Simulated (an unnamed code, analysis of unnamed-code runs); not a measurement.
# A hop of H in SrAl2S4 (Cccm), charge +1, part 2 of 2

Aim: the barrier of one jump in SrAl2S4 (Cccm) at charge +1: H turning about S. The model is a cell of 56 host atoms with 1 H put in; H is the atom that moves.

unnamed code; plane-wave PAW DFT, HSE06; nudged elastic band between two relaxed defect structures at fixed charge in a uniform background.

So far: Starting point; Relaxation of the start point, charge +1; Relaxation of the end point, charge +1.

## 4. Nudged elastic band, charge +1

3 movable images are laid between the ends on a pair-potential path, which keeps atoms from colliding in the first guess. Each image feels the true force across the path and a spring force along it. The highest image is set to climb to the top of the path.

This step: plane-wave PAW DFT, HSE06; nudged elastic band between two relaxed defect structures at fixed charge in a uniform background.

File qp1.neb/input.yaml:

```yaml
crystal:
  lattice:
    - [0.0, 10.36682946, 10.41564326]
    - [5.91708172, 0.0, 10.41564326]
    - [5.91708172, 10.36682946, 0.0]
  atoms:
    - { symbol: Sr, position: [0.37364052, 0.880648, 0.12224174] }
    - { symbol: Sr, position: [0.37230216, 0.88945657, 0.63433832] }
    - { symbol: Sr, position: [0.87461341, 0.37555342, 0.12650686] }
    - { symbol: Sr, position: [0.87371225, 0.37813798, 0.62807052] }
    - { symbol: Sr, position: [0.11984772, 0.62814314, 0.37943661] }
    - { symbol: Sr, position: [0.09819361, 0.63746653, 0.90757634] }
    - { symbol: Sr, position: [0.62516853, 0.12562777, 0.37672326] }
    - { symbol: Sr, position: [0.62092855, 0.12825809, 0.87744037] }
    - { symbol: Al, position: [0.11698644, 0.88292141, 0.1195018] }
    - { symbol: Al, position: [0.10530074, 0.89288239, 0.6222407] }
    - { symbol: Al, position: [0.61973162, 0.37999898, 0.11742937] }
    - { symbol: Al, position: [0.62193332, 0.38186137, 0.61952912] }
    - { symbol: Al, position: [0.38422467, 0.62104153, 0.36115511] }
    - { symbol: Al, position: [0.37980552, 0.62096274, 0.88012197] }
    - { symbol: Al, position: [0.88037437, 0.12047589, 0.38003001] }
    - { symbol: Al, position: [0.87987854, 0.12005594, 0.8826035] }
    - { symbol: Al, position: [0.36780586, 0.13334751, 0.37179904] }
    - { symbol: Al, position: [0.36815708, 0.13563274, 0.87089162] }
    - { symbol: Al, position: [0.86664054, 0.63094364, 0.3755021] }
    - { symbol: Al, position: [0.86804777, 0.63238529, 0.87214122] }
    - { symbol: Al, position: [0.12703951, 0.37028813, 0.13759438] }
    - { symbol: Al, position: [0.12961949, 0.37436595, 0.63391121] }
    - { symbol: Al, position: [0.62420327, 0.87349187, 0.13587371] }
    - { symbol: Al, position: [0.62984225, 0.87352926, 0.63430345] }
    - { symbol: S, position: [0.320554, 0.67845122, 0.09075313] }
    - { symbol: S, position: [0.34259816, 0.68663778, 0.56294315] }
    - { symbol: S, position: [0.82222966, 0.17793803, 0.09124584] }
    - { symbol: S, position: [0.82459174, 0.17570287, 0.58987864] }
    - { symbol: S, position: [0.1741181, 0.82770409, 0.41014503] }
    - { symbol: S, position: [0.17581385, 0.82486446, 0.90788053] }
    - { symbol: S, position: [0.67523698, 0.32699369, 0.4114679] }
    - { symbol: S, position: [0.67650373, 0.32194093, 0.90928457] }
    - { symbol: S, position: [0.33910674, 0.16283952, 0.07576474] }
    - { symbol: S, position: [0.34016962, 0.16522352, 0.57441268] }
    - { symbol: S, position: [0.8310392, 0.66217524, 0.08225286] }
    - { symbol: S, position: [0.83765698, 0.66260405, 0.57868917] }
    - { symbol: S, position: [0.15814677, 0.3436664, 0.43070977] }
    - { symbol: S, position: [0.15607624, 0.34411026, 0.93253734] }
    - { symbol: S, position: [0.6592901, 0.84236932, 0.43036006] }
    - { symbol: S, position: [0.65888824, 0.84250266, 0.92870385] }
    - { symbol: S, position: [0.41265591, 0.92220113, 0.33785361] }
    - { symbol: S, position: [0.41675488, 0.92314242, 0.83486161] }
    - { symbol: S, position: [0.91503757, 0.41950933, 0.33731181] }
    - { symbol: S, position: [0.91905742, 0.41966517, 0.83292704] }
    - { symbol: S, position: [0.08067008, 0.08302493, 0.16745697] }
    - { symbol: S, position: [0.08156683, 0.08131578, 0.6697263] }
    - { symbol: S, position: [0.58408408, 0.58311288, 0.15660325] }
    - { symbol: S, position: [0.58061144, 0.58445914, 0.66991605] }
    - { symbol: S, position: [0.07975824, 0.5816181, 0.17549197] }
    - { symbol: S, position: [0.08192037, 0.5851156, 0.67453345] }
    - { symbol: S, position: [0.58049789, 0.0827935, 0.17044544] }
    - { symbol: S, position: [0.58063892, 0.08591451, 0.67016113] }
    - { symbol: S, position: [0.41711906, 0.42052024, 0.33189582] }
    - { symbol: S, position: [0.41321319, 0.42575888, 0.82477323] }
    - { symbol: S, position: [0.91666013, 0.92042652, 0.33214386] }
    - { symbol: S, position: [0.91793585, 0.91735279, 0.8348952] }
    - { symbol: H, position: [0.34965361, 0.57838778, 0.63450616] }
total_charge: 1
basis:
  ecutwfc: 420
  xc_grid: 2
hamiltonian:
  xc: hse06
kpoints:
  mp_grid: { grid: [1, 1, 1], shift: [0.25, 0.25, 0.25] }
scf:
  occupations: { method: fixed }
  max_iter: 100
output:
  forces: true
neb:
  images: 3
  f_tol: 0.06
  climbing: true
  initial_path: idpp
  max_iterations: 45
  order_check: false
  final_atoms:
    - { symbol: Sr, position: [0.37786418, 0.87448119, 0.12173893] }
    - { symbol: Sr, position: [0.37680071, 0.87730435, 0.62454792] }
[... 3 atom lines left out ...]
    - { symbol: Sr, position: [0.12333688, 0.62360537, 0.87821106] }
[... 3 atom lines left out ...]
    - { symbol: Al, position: [0.01949983, 0.98079247, 0.61150419] }
[... 2 atom lines left out ...]
    - { symbol: Al, position: [0.37993773, 0.62076061, 0.38313817] }
[... 12 atom lines left out ...]
    - { symbol: S, position: [0.35019833, 0.65049352, 0.58520964] }
[... 2 atom lines left out ...]
    - { symbol: S, position: [0.17857065, 0.82193783, 0.40709054] }
    - { symbol: S, position: [0.17955945, 0.82100614, 0.90672934] }
[... 10 atom lines left out ...]
    - { symbol: S, position: [0.41471661, 0.9199726, 0.33626358] }
[... 4 atom lines left out ...]
    - { symbol: S, position: [0.07144895, 0.09043447, 0.66597407] }
[... 3 atom lines left out ...]
    - { symbol: S, position: [0.08122791, 0.58515529, 0.67029296] }
[... 5 atom lines left out ...]
    - { symbol: S, position: [0.90970071, 0.92931528, 0.82794395] }
    - { symbol: H, position: [0.2191232, 0.78129627, 0.64386358] }
```

Launch:

```bash
$ dft run input.yaml --threads 32 --pin off --max-ram 84787MiB --backend cuda --events-out ev --progress --plain --runs-dir out --max-vram 78GiB
```

The program printed:

```text
Warning: neb: disabling space-group detection — the band's intermediate images generally break the endpoint symmetry, so the full k-mesh is solved, and no spatial operation symmetrises the density, ex [...]
[...]
Crystal: 57 atoms, lattice volume = 1277.820 Å³
Basis set: ecut = 420 eV, 24919 PW (Γ), exchange–correlation on 200×162×160 points (8 copies of the dense FFT grid, shifted against one another)
Bands: 217, of which v1, the nominal top of the filled ones, is band 160 counted from 1 (159 counted from 0)
[...]
k-points: 1
[...]
SCF 1 converged in 9 iterations: F = -65922.391632 eV  dr2 = 7.05e-8
[...]
SCF 6 converged in 4 iterations: F = -65972.025716 eV  dr2 = 1.34e-8
[...]
SCF 10 converged in 9 iterations: F = -65921.764759 eV  dr2 = 6.64e-8
[...]
SCF 59 converged in 4 iterations: F = -65971.605026 eV  dr2 = 8.52e-8
[...]
hybrid outer 1: dexx = +1.330e-2 eV, tail = 3.60e-6 eV
[...]
```

The job ended after 57 s (1 × NVIDIA GB200 with 32 threads of Arm Neoverse V2, shared host; peak memory 3.4 GiB).

The path, image by image:

```
image  path (Å)  energy (eV)      H57: x, y, z (Å)
    0     0.000       0.0000  7.177, 10.203, 9.666
    1     1.000       0.0580   7.194, 9.399, 9.167
    2     2.001       0.3400   7.636, 8.853, 9.151
    3     2.875       0.0480   8.123, 8.816, 9.661
    4     3.750      -0.0800  8.433, 8.946, 10.420
```

This step gave:

* free energy: -65971.6058 eV
* barrier forward: 0.3400 eV
* barrier backward: 0.4199 eV
* end less start: -0.07984 eV
* hop length: 1.930 Å

Track of the atom that was set to move:

```
image  x (Å)  y (Å)  z (Å)  nearest neighbour  distance (Å)
    0  7.177   10.2  9.666                  S          1.35
    1  7.194  9.399  9.167                  S          1.35
    2  7.636  8.853  9.151                  S          1.36
    3  8.123  8.816  9.661                  S         1.351
    4  8.433  8.946  10.42                  S         1.349
```

The band met its tolerance of 0.06 eV/Å after 10 iterations, with image 2 on top (the start counts as 0). H57, which moves farthest between the ends, has 1 S at 1.35 Å nearest at the start and 1 S at 1.36 Å at the top. In at least one step between neighbouring images a covalent bond changes partner or an atom goes far. The images sample such a step coarsely, so the top may lie higher.

## 5. Single point at the start point, PBEsol

Three single points with PBEsol show how much the barrier depends on that choice; lattice and path are kept. The start is shown; top and end are run alike.

This step: plane-wave PAW DFT, PBEsol; single point of a defect supercell on a structure of the HSE06 path.

File qp1.start.pbesol/input.yaml:

```yaml
crystal:
  lattice:
    - [0.0, 10.36682946, 10.41564326]
    - [5.91708172, 0.0, 10.41564326]
    - [5.91708172, 10.36682946, 0.0]
  atoms:
    - { symbol: Sr, position: [0.37364052, 0.880648, 0.12224174] }
    - { symbol: Sr, position: [0.37230216, 0.88945657, 0.63433832] }
[... 3 atom lines left out ...]
    - { symbol: Sr, position: [0.09819361, 0.63746653, 0.90757634] }
[... 3 atom lines left out ...]
    - { symbol: Al, position: [0.10530074, 0.89288239, 0.6222407] }
[... 2 atom lines left out ...]
    - { symbol: Al, position: [0.38422467, 0.62104153, 0.36115511] }
[... 12 atom lines left out ...]
    - { symbol: S, position: [0.34259816, 0.68663778, 0.56294315] }
[... 2 atom lines left out ...]
    - { symbol: S, position: [0.1741181, 0.82770409, 0.41014503] }
    - { symbol: S, position: [0.17581385, 0.82486446, 0.90788053] }
[... 10 atom lines left out ...]
    - { symbol: S, position: [0.41265591, 0.92220113, 0.33785361] }
[... 4 atom lines left out ...]
    - { symbol: S, position: [0.08156683, 0.08131578, 0.6697263] }
[... 3 atom lines left out ...]
    - { symbol: S, position: [0.08192037, 0.5851156, 0.67453345] }
[... 5 atom lines left out ...]
    - { symbol: S, position: [0.91793585, 0.91735279, 0.8348952] }
    - { symbol: H, position: [0.34965361, 0.57838778, 0.63450616] }
total_charge: 1
basis:
  ecutwfc: 420
  xc_grid: 2
hamiltonian:
  xc: pbesol
kpoints:
  mp_grid: { grid: [1, 1, 1], shift: [0.25, 0.25, 0.25] }
scf:
  occupations: { method: fixed }
  max_iter: 100
output:
  forces: true
  eigenvalues: true
checkpoint:
  write: "../qp1.start.pbesol.run"
  compress: false
  write_wavefunctions: false
  write_every: 100000
```

The program printed:

```text
[...]
Crystal: 57 atoms, lattice volume = 1277.820 Å³
Basis set: ecut = 420 eV, 24919 PW (Γ), exchange–correlation on 200×162×160 points (8 copies of the dense FFT grid, shifted against one another)
Bands: 217, of which v1, the nominal top of the filled ones, is band 160 counted from 1 (159 counted from 0)
[...]
k-points: 1
[...]
automatic band count: iteration 3 solves 186 bands in place of 217: the levels show a gap, and the empty bands left out lie too high to hold charge; the band table lists the bands solved (type scf.n_e [...]
[...]
SCF iter   7: F=—  HF=-64750.324842 eV  |F-HF|=—  |Δ(HF+E_count)|=   7.50e-6  Δρ=4.91e-6  dr2=6.86e-7  ethr=2.22e-9  ⟨swp⟩=2.0  Hψ=297  notcnv=0  defer=24
SCF iter   8: F=-64750.324844 eV  HF=-64750.324844 eV  |F-HF|=1.41e-7  |Δ(HF+E_count)|=   1.32e-6  Δρ=1.75e-6  dr2=9.96e-8  ethr=3.13e-11  ⟨swp⟩=20.0  Hψ=1294  notcnv=0
SCF 1 converged in 8 iterations: F = -64750.324844 eV  dr2 = 9.96e-8
[...]
SCF converged after 8 iterations
Free energy (F): -64750.324844 eV
[...]
Fermi energy:    4.395376 eV
[...]
--- Forces (eV/Å), atoms counted from 1 ---
[...]
--- Band table (eV) ---
[...]
```

It took 1.4 s on 1 × NVIDIA GB200 with 32 threads; peak memory 1.3 GiB.

Read from the output:

```
free energy : -64750.3248 eV
```

## 6. Barrier from single points, PBEsol

Analysis of the runs above: barrier from PBEsol single points on the HSE06 path.

It gives:

| Quantity | Value |
| --- | --- |
| barrier forward | 0.2898 eV |
| barrier backward | 0.3579 eV |
| end less start | -0.06811 eV |

This gives 0.290 eV against the band's 0.340 eV.

## 7. Single point at the top of the path, HSE06

A single point at the top of the band gives the levels near the gap and the populations there.

This step: plane-wave PAW DFT, HSE06; single point of a defect supercell on a structure of the HSE06 path.

File qp1.top.probe/input.yaml:

```yaml
crystal:
  lattice:
    - [0.0, 10.36682946, 10.41564326]
    - [5.91708172, 0.0, 10.41564326]
    - [5.91708172, 10.36682946, 0.0]
  atoms:
    - { symbol: Sr, position: [0.37951614, 0.87729564, 0.11817783] }
    - { symbol: Sr, position: [0.36909169, 0.88594685, 0.63191174] }
[... 3 atom lines left out ...]
    - { symbol: Sr, position: [0.11186716, 0.63098693, 0.89993074] }
[... 3 atom lines left out ...]
    - { symbol: Al, position: [0.06219266, 0.94409572, 0.61199674] }
[... 2 atom lines left out ...]
    - { symbol: Al, position: [0.3836962, 0.62314232, 0.36892699] }
[... 12 atom lines left out ...]
    - { symbol: S, position: [0.32705955, 0.6672316, 0.58336149] }
[... 2 atom lines left out ...]
    - { symbol: S, position: [0.17815032, 0.82634596, 0.40018637] }
    - { symbol: S, position: [0.17852711, 0.82271166, 0.90864902] }
[... 10 atom lines left out ...]
    - { symbol: S, position: [0.41468114, 0.92137881, 0.3376782] }
[... 4 atom lines left out ...]
    - { symbol: S, position: [0.07608226, 0.09264485, 0.66870293] }
[... 3 atom lines left out ...]
    - { symbol: S, position: [0.0822086, 0.58669622, 0.6730629] }
[... 5 atom lines left out ...]
    - { symbol: S, position: [0.91505831, 0.92608047, 0.83081917] }
    - { symbol: H, position: [0.22105048, 0.6575326, 0.63294583] }
total_charge: 1
basis:
  ecutwfc: 420
  xc_grid: 2
hamiltonian:
  xc: hse06
kpoints:
  mp_grid: { grid: [1, 1, 1], shift: [0.25, 0.25, 0.25] }
scf:
  occupations: { method: fixed }
  max_iter: 100
output:
  forces: true
  eigenvalues: true
  eigenstates: { localisation: true }
  populations: true
  write_density: true
  write_potential: true
  volumetric_format: npy
  elf: true
checkpoint:
  write: "../qp1.top.probe.run"
  compress: false
  write_wavefunctions: false
  write_every: 100000
```

The program printed:

```text
[...]
Crystal: 57 atoms, lattice volume = 1277.820 Å³
Basis set: ecut = 420 eV, 24919 PW (Γ), exchange–correlation on 200×162×160 points (8 copies of the dense FFT grid, shifted against one another)
Bands: 217, of which v1, the nominal top of the filled ones, is band 160 counted from 1 (159 counted from 0)
[...]
k-points: 1
[...]
hybrid outer 1: dexx = +8.565e-2 eV, tail = 4.13e-5 eV
[...]
SCF 3 converged in 4 iterations: F = -65971.605840 eV  dr2 = 6.09e-9
[...]
--- Band table (eV) ---
[...]
--- Löwdin populations: 57 sites ---
[...]
spilling = 0.011594 (of n_electrons = 320.000000)
[...]
```

Wall time 6 s (1 × NVIDIA GB200 with 32 threads); peak memory 2.3 GiB; 29 s of CPU time.

This step gave:

| Quantity | Value |
| --- | --- |
| free energy | -65971.6058 eV |

From eigenstates.tsv, first k-point; energies on the run's zero. The participation number counts the atoms that a state is spread over, of 57; bands count from 0.

```
spin  band  energy (eV)  occupation  participation  largest share on  share
both   154        3.409        2.00           23.8               S42   0.07
both   155        3.568        2.00           27.6               S53   0.07
both   156        3.639        2.00           31.8               S45   0.06
both   157        3.658        2.00           27.3               S55   0.07
both   158        3.732        2.00           23.7               S52   0.06
both   159        3.773        2.00           20.8               S39   0.07
both   160        8.750        0.00           12.3              Al10   0.21
both   161        8.883        0.00           24.8               S26   0.12
both   162        9.020        0.00           41.5               Sr6   0.07
both   163        9.113        0.00           26.4              Al10   0.13
both   164        9.171        0.00           41.1              Al10   0.05
```

Under HSE06 at one point at (¼, ¼, ¼), the highest filled state is spread over 21 of 57 atoms, and the lowest empty one, 4.98 eV above it, is spread over 12 of 57 atoms.

The distance between the highest filled and the lowest empty level goes from 4.76 eV at the start to 4.98 eV at the top.

## 8. Outcome

* barrier forward: 0.34 eV (in doubt, see below)
* barrier backward: 0.42 eV
* end less start: -0.08 eV
* hop length: 1.93 Å
* band iterations, as the log counts them: 10
* barrier from single points, PBEsol: 0.29 eV (in doubt, see below)

In words: The top of the band lies 0.34 eV above the start and 0.42 eV above the end. In at least one step between neighbouring images a covalent bond changes partner or an atom goes far. The images sample such a step coarsely, so the top may lie higher. For hydrogen, zero-point energy and tunnelling change the rate much, so no rate follows from this barrier alone. Across functionals on this path (HSE06 0.340 and PBEsol 0.290 eV) the forward values spread by 0.050 eV. The order of the top as a saddle was not checked for all atoms, so a bent path could be lower. No image-charge correction is applied; it largely cancels along a path if the charge stays localised alike. Keep in mind: one k-point off the zone centre stands for the whole zone.

[Logs are printed without paths, hosts, clocks, repeated set-up lines and the standing remarks that a program may print on its own settings, such as how far it seeks lower states.]

[Hosts, paths, dates, database ids (printed as entryN), source tags and the programs' standing remarks are cut or masked in the printed files.]
